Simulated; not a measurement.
**WC (Fm-3m): phonons up a ladder of methods**

Aim: how much do the phonons of WC (Fm-3m) hang on the functional and the potentials, and what does each cost?

Calculated with an electronic-structure code; DFT PBEsol, scalar-relativistic, plane waves, PAW, in the first sound run; inputs show where later runs differ.

## Step 1: The structure

The structure is cubic, space group Fm-3m (No. 225). The conventional cell has a = 4.385 Å, b = 4.385 Å, c = 4.385 Å, α = 90.00°, β = 90.00°, γ = 90.00°. W has 6 C at 2.19 Å nearest. Nearest to C lie 6 W at 2.19 Å. Farther neighbours are not listed.

## Step 2: Rough relaxation

The start is far from rest, so a relaxation with loose tolerances brings it close first.

Input file input.yaml:

```yaml
crystal:
  lattice:
    - [0.0, 2.192684, 2.192684]
    - [2.192684, 0.0, 2.192684]
    - [2.192684, 2.192684, 0.0]
  atoms:
    - { symbol: W, position: [0.0, 0.0, 0.0] }
    - { symbol: C, position: [0.5, 0.5, 0.5] }
kpoints:
  mp_grid: { grid: [8, 8, 8] }
hamiltonian:
  xc: pbesol
scf:
  occupations: { method: gaussian, width: 0.1 }
output:
  forces: true
  stress: true
  eigenvalues: true
relax:
  adjacent_minimum: "off"
  f_tol: 0.05
  max_steps: 80
  cell: { stress_tol: 0.5 }
```

Run with:

```bash
> dft run input.yaml --threads 4 --pin off --max-ram 7168MiB --backend cpu --events-out ev --progress --plain --runs-dir out
```

Numbers of over 12 decimals in the logs are rounded to 6 here.

Log:

```text
The last accepted step is kept in <dir> (removed where the run ends without a failure and the disk answers)
Engine: dft, aarch64-unknown-linux-gnu
Pseudopotentials: kind: paw
Pseudopotential: W, paw, valence charge 14, recommended cutoff 420 eV (normal), W.paw
Pseudopotential: C, paw, valence charge 4, recommended cutoff 420 eV (normal), C.paw
Functional definition: PBEsol
  exchange = pbesol_x
[...]
--- Relaxed structure (3 steps of the walk, 3 accepted, 1 SCFs on fresh bases) ---
  F+E_penalty+E_count = -10502.81429053 eV   max|allowed force component| = 1.611e-30 eV/Å   (the final SCF, on the basis selected at the relaxed cell)
  cell:  # Å, volume = 20.5430 Å³
    - [0, 2.173759, 2.173759]
    - [2.173759, 0, 2.173759]
    - [2.173759, 2.173759, 0]
  atoms:
    - { symbol: W, position: [0, 0, 0] }
    - { symbol: C, position: [0.5, 0.5, 0.5] }
[key lines of the parts left out:]
SCF converged after 7 iterations
Free energy (F): -10502.814291 eV
Fermi energy:    22.393174 eV
P = ⅓ Tr σ = -0.2726 GPa (-2.726 kbar)
```

Run time: 1.4 s. Hardware: 4 threads of Arm Neoverse V2, shared host; peak memory 0.28 GiB; 3.9 s of CPU time.

The steps of the relaxation:

| step | energy less that of the first step (eV) | largest force component (eV/Å) | pressure (GPa) | volume (Å³) |
| --- | --- | --- | --- | --- |
| 1 | 0.0000 | 0.0000 | -9.79 | 21.08 |
| 2 | -0.0148 | 0.0000 | 5.08 | 20.27 |
| 3 | -0.0183 | 0.0000 | -0.22 | 20.54 |
| 4* | -0.0172 | 0.0000 | -0.27 | 20.54 |

Relaxation steps marked * repeat the geometry before them on a plane-wave basis chosen anew for their cell, so energy and pressure can jump there.

The run keeps the 48 symmetry operations that it works with, so distortions that break them were not tested.

| conventional cell, symmetrised | before | after | change |
| --- | --- | --- | --- |
| a (Å) | 4.385 | 4.348 | -0.9 % |
| b (Å) | 4.385 | 4.348 | -0.9 % |
| c (Å) | 4.385 | 4.348 | -0.9 % |
| volume (Å³/atom) | 10.54 | 10.27 | -2.6 % |

Final coordinates:

```
W C
1.0
     0.00000    2.17376    2.17376
     2.17376    0.00000    2.17376
     2.17376    2.17376    0.00000
W C
1 1
Direct
  0.00000 0.00000 0.00000
  0.50000 0.50000 0.50000
```

Numbers from this step:

```yaml
pressure: -0.2726 GPa
volume_per_atom: 10.27 Å³
gap_on_the_k_mesh: 0 eV
```

In this step the volume went from 10.54 to 10.27 Å³/atom.

## Step 3: Bringing the structure to rest

Harmonic phonons are second derivatives at a point where the forces vanish, and they are wanted at zero stress, so atoms and cell are relaxed first.

Input file input.yaml:

```yaml
crystal:
  lattice:
    - [0.0, 2.1737591709, 2.1737591709]
    - [2.1737591709, 0.0, 2.1737591709]
    - [2.1737591709, 2.1737591709, 0.0]
  atoms:
    - { symbol: W, position: [0.0, 0.0, 0.0] }
    - { symbol: C, position: [0.5, 0.5, 0.5] }
kpoints:
  mp_grid: { grid: [14, 14, 14] }
hamiltonian:
  xc: pbesol
scf:
  occupations: { method: gaussian, width: 0.1 }
output:
  forces: true
  stress: true
  eigenvalues: true
  write_density: true
  write_potential: true
  elf: true
  volumetric_format: npy
relax:
  adjacent_minimum: "off"
  f_tol: 0.005
  max_steps: 80
  cell: { stress_tol: 0.05 }
```

Log:

```text
[...]
Crystal: 2 atoms, lattice volume = 20.543 Å³
Basis set: ecut = 420 eV, 411 PW (Γ), exchange–correlation on 48×48×48 points (8 copies of the dense FFT grid, shifted against one another)
Bands: 13, of which v1, the nominal top of the filled ones, is band 9 counted from 1 (8 counted from 0)
Symmetry: 48 space group operations
[...]
k-points: 104 of 2744
[...]
SCF iter   1: F=—  HF=-10502.826938 eV  |F-HF|=—  |Δ(HF+E_count)|=         —  Δρ=6.69e-3  dr2=7.72e-3  ethr=1.77e-3  ⟨swp⟩=5.0  Hψ=14989  notcnv=0  defer=91
[...]
SCF iter   6: F=-10502.825284 eV  HF=-10502.825284 eV  |F-HF|=4.00e-11  |Δ(HF+E_count)|=   1.15e-8  Δρ=1.49e-6  dr2=1.35e-10  ethr=1.60e-10  ⟨swp⟩=9.6  Hψ=10249  notcnv=0
SCF 1 converged in 6 iterations: F = -10502.825284 eV  dr2 = 1.35e-10
[...]
relax step   1: F+E_penalty+E_count = -10502.82528368 eV  Δ(F+E_penalty+E_count) = +0.000e0 eV  max|allowed force component| = 4.832e-30 eV/Å  Δτ_max = 0.0000 Å  P = -0.546 GPa  Ω = 20.543 Å³  (6 SCF iters, dr2 threshold 1.00e-7 eV, accepted)
Crystal: 2 atoms, lattice volume = 20.502 Å³
Bands: 17, of which v1, the nominal top of the filled ones, is band 9 counted from 1 (8 counted from 0)
[...]
SCF iter   6: F=-10502.825407 eV  HF=-10502.825407 eV  |F-HF|=1.82e-12  |Δ(HF+E_count)|=  1.82e-12  Δρ=4.67e-8  dr2=3.36e-13  ethr=1.00e-12  ⟨swp⟩=4.1  Hψ=6403  notcnv=0
SCF 2 converged in 6 iterations: F = -10502.825407 eV  dr2 = 3.36e-13
relax step   2: F+E_penalty+E_count = -10502.82540730 eV  Δ(F+E_penalty+E_count) = -1.236e-4 eV  max|allowed force component| = 1.578e-30 eV/Å  Δτ_max = 0.0000 Å  P = +0.232 GPa  Ω = 20.502 Å³  energy of the carried Pulay correction = +8.354e-5 eV  (6 SCF iters, dr2 threshold 2.00e-7 eV, accepted)
Crystal: 2 atoms, lattice volume = 20.514 Å³
[...]
SCF iter   6: F=-10502.825391 eV  HF=-10502.825391 eV  |F-HF|=1.82e-12  |Δ(HF+E_count)|=    0.00e0  Δρ=1.41e-8  dr2=3.15e-14  ethr=1.00e-12  ⟨swp⟩=3.8  Hψ=5854  notcnv=0
SCF 3 converged in 6 iterations: F = -10502.825391 eV  dr2 = 3.15e-14
relax step   3: F+E_penalty+E_count = -10502.82539116 eV  Δ(F+E_penalty+E_count) = +1.614e-5 eV  max|allowed force component| = 1.026e-29 eV/Å  Δτ_max = 0.0000 Å  P = -0.001 GPa  Ω = 20.514 Å³  energy of the carried Pulay correction = +5.864e-5 eV  (6 SCF iters, dr2 threshold 1.34e-7 eV, accepted)
[...]
SCF iter   7: F=-10502.825305 eV  HF=-10502.825305 eV  |F-HF|=1.82e-12  |Δ(HF+E_count)|=  5.46e-12  Δρ=3.01e-10  dr2=2.24e-17  ethr=1.00e-12  ⟨swp⟩=2.1  Hψ=4379  notcnv=0
SCF 4 converged in 7 iterations: F = -10502.825305 eV  dr2 = 2.24e-17
relax step   4: F+E_penalty+E_count = -10502.82530546 eV  Δ(F+E_penalty+E_count) = +8.570e-5 eV  max|allowed force component| = 1.814e-29 eV/Å  Δτ_max = 0.0000 Å  P = -0.004 GPa  Ω = 20.514 Å³  stress off target by 4.45e-3 GPa  SCF on the basis re-selected at this cell (its energy is not comparable with the rows above)  (7 SCF iters)
[...]
SCF converged after 7 iterations
Free energy (F): -10502.825305 eV
[...]
Internal energy: -10502.818782 eV  (E = F + TS)
E sigma→0 (E₀):  -10502.822044 eV
Entropy (-TS):   -0.006523 eV (-3.262 meV/atom)
Fermi energy:    22.267634 eV
[...]
--- Stress (GPa, compression-positive) ---
       -0.004448      -0.000000      -0.000000
       -0.000000      -0.004448       0.000000
       -0.000000       0.000000      -0.004448
  P = ⅓ Tr σ = -0.0044 GPa (-0.044 kbar)
--- Band table (eV; the first three rows and the last of 104) ---
  k-point 0: bands = [... 5 lower, 19.4242, 19.4242, 19.4242, 21.2265, 21.2265, 21.2265, 21.2930, 21.2930, ... 4 higher]
  k-point 1: bands = [... 5 lower, 18.9070, 19.2832, 19.2832, 20.1594, 20.1594, 21.4508, 22.7921, 22.7921, ... 4 higher]
  k-point 2: bands = [... 5 lower, 17.8250, 18.3695, 18.3695, 20.2408, 20.2408, 21.7906, 24.4779, 24.4779, ... 4 higher]
  k-point 103: bands = [... 5 lower, 15.9814, 16.0627, 16.1756, 22.2107, 23.3542, 24.6884, 25.8232, 27.5200, ... 4 higher]
--- Relaxed structure (3 steps of the walk, 3 accepted, 1 SCFs on fresh bases) ---
[...]
cell:  # Å, volume = 20.5144 Å³
    - [0, 2.172749, 2.172749]
    - [2.172749, 0, 2.172749]
    - [2.172749, 2.172749, 0]
  atoms:
    - { symbol: W, position: [0, 0, 0] }
    - { symbol: C, position: [0.500000, 0.500000, 0.500000] }
```

Elapsed: 2.9 s, on 4 threads; peak memory 0.33 GiB.

Little changed from the start: no atom moved by 0.005 Å and no cell edge by 0.1 %.

Numbers from this step:

| Item | Value |
| --- | --- |
| pressure | -0.004448 GPa |
| volume per atom | 10.26 Å³ |

Electrostatic potential energy in the ac plane of the conventional cell at fractional y = 0.000, with atoms of W and C within 0.2 Å of it. With pseudopotentials it is smooth inside the atoms' cores, unlike the true potential.

Ten even steps from '_' (-54 eV) to '@' (20 eV), each cell a mean:
```
__..==%%@@**::__==%%@@**--__
::==**@@@@@@****%%@@@@%%++--
**##%%@@@@@@@@@@@@@@@@@@%%**
%%@@@@@@@@@@%%##%%@@@@@@@@@@
%%@@@@@@%%**====++##@@@@@@%%
--**@@@@##==....::++%%@@%%==
__--%%%%**::____..==##@@**__
__==%%@@**--____..==%%@@**::
**%%@@@@%%++--::==**@@@@@@**
@@@@@@@@@@%%****##%%@@@@@@@@
##%%@@@@@@@@@@%%@@@@@@@@@@%%
==++##@@@@@@%%%%@@@@@@%%**==
..::++%%@@%%==--**@@@@##==..
__..==##@@**____--%%%%**::__
```
Columns run along a (4.3 Å; values clipped at the 3rd and 97th percentile), rows up along c (4.3 Å), edges of the conventional cell, whose origin can differ from the input's. Atoms in or near the plane, at fractional coordinates: W at (0.00, 0.00), W at (0.50, 0.50), C at (0.50, 0.00), C at (0.00, 0.50).

ELF in the ac plane of the conventional cell at fractional y = 0.000, with atoms of W and C within 0.2 Å of it. It is the smooth field of the valence electrons, not physical close to the nuclei.

Ten even steps from '0' (0.12) to '9' (0.73), each cell a mean:
```
38627942794485
88426999984268
43124677653124
44432223222344
99741467532589
68943886852697
06944830673792
27944853862794
99842688842699
76531244312467
32223444443222
75325899974146
68526976894388
06737920694483
```
Columns run along a (4.3 Å), rows up along c (4.3 Å), edges of the conventional cell, whose origin can differ from the input's. Atoms in or near the plane, at fractional coordinates: W at (0.00, 0.00), W at (0.50, 0.50), C at (0.50, 0.00), C at (0.00, 0.50).

Valence density in the ac plane of the conventional cell at fractional y = 0.000, with atoms of W and C within 0.2 Å of it. It is the smooth field of the valence electrons, not physical close to the nuclei.

Ten even steps from '0' (0.3 e/Å³) to '9' (5.1 e/Å³), each cell a mean:
```
99400122210169
75100012100036
21000000000001
00000001000000
10000144310001
22001599730012
22102798941022
22101699940012
21000367510001
00000012100000
10000000000000
43100011000014
97300122200159
89410222210279
```
Columns run along a (4.3 Å), rows up along c (4.3 Å), edges of the conventional cell, whose origin can differ from the input's. Atoms in or near the plane, at fractional coordinates: W at (0.00, 0.00), W at (0.50, 0.50), C at (0.50, 0.00), C at (0.00, 0.50).

In this step the volume went from 10.27 to 10.26 Å³/atom.

## Step 4: Tight relaxation

Phonons need a cell at rest on their own settings, so the relaxation is repeated with tight tolerances on forces and stress on the k mesh and occupations of the first response run.

Input file input.yaml:

```yaml
crystal:
  lattice:
    - [0.0, 2.1727491445, 2.1727491445]
    - [2.1727491445, 0.0, 2.1727491445]
    - [2.1727491445, 2.1727491445, 0.0]
  atoms:
    - { symbol: W, position: [0.0, 0.0, 0.0] }
    - { symbol: C, position: [0.5, 0.5, 0.5] }
kpoints:
  mp_grid: { grid: [16, 16, 16] }
hamiltonian:
  xc: pbesol
scf:
  occupations: { method: methfessel_paxton, width: 0.15 }
output:
  forces: true
  stress: true
  eigenvalues: true
relax:
  adjacent_minimum: "off"
  f_tol: 0.001
  max_steps: 60
  cell: { stress_tol: 0.01 }
```

Log:

```text
[...]
Crystal: 2 atoms, lattice volume = 20.514 Å³
Basis set: ecut = 420 eV, 411 PW (Γ), exchange–correlation on 48×48×48 points (8 copies of the dense FFT grid, shifted against one another)
Bands: 13, of which v1, the nominal top of the filled ones, is band 9 counted from 1 (8 counted from 0)
Symmetry: 48 space group operations
[...]
k-points: 145 of 4096
[...]
k-point 144: bands = [... 5 lower, 15.8301, 16.1065, 16.1065, 22.8087, 22.8087, 24.6969, 25.9143, 27.4806, ... 4 higher]
--- Relaxed structure (3 steps of the walk, 3 accepted, 1 SCFs on fresh bases) ---
[...]
cell:  # Å, volume = 20.5111 Å³
    - [0, 2.172632, 2.172632]
    - [2.172632, 0, 2.172632]
    - [2.172632, 2.172632, 0]
  atoms:
    - { symbol: W, position: [0, 0, 0] }
    - { symbol: C, position: [0.5, 0.5, 0.5] }
[key lines of the parts left out:]
SCF converged after 4 iterations
Free energy (F): -10502.825610 eV
Fermi energy:    22.342001 eV
P = ⅓ Tr σ = 0.0002 GPa (0.002 kbar)
```

It took 3.2 s on 4 threads; peak memory 0.35 GiB.

Little changed from the start: no atom moved by 0.005 Å and no cell edge by 0.1 %.

Numbers from this step:

* pressure: 2.11e-4 GPa

The forces vanish by symmetry and the pressure is 0.000 GPa, within the tolerances set. The cell now holds 10.26 Å³/atom.

[end of part 1 of 2]

[Logs are printed without paths, hosts, clocks, repeated set-up lines and the standing remarks that a program may print on its own settings, such as how far it seeks lower states.]

[Hosts, paths, dates, database ids (printed as entryN), source tags and the programs' standing remarks are cut or masked in the printed files.]
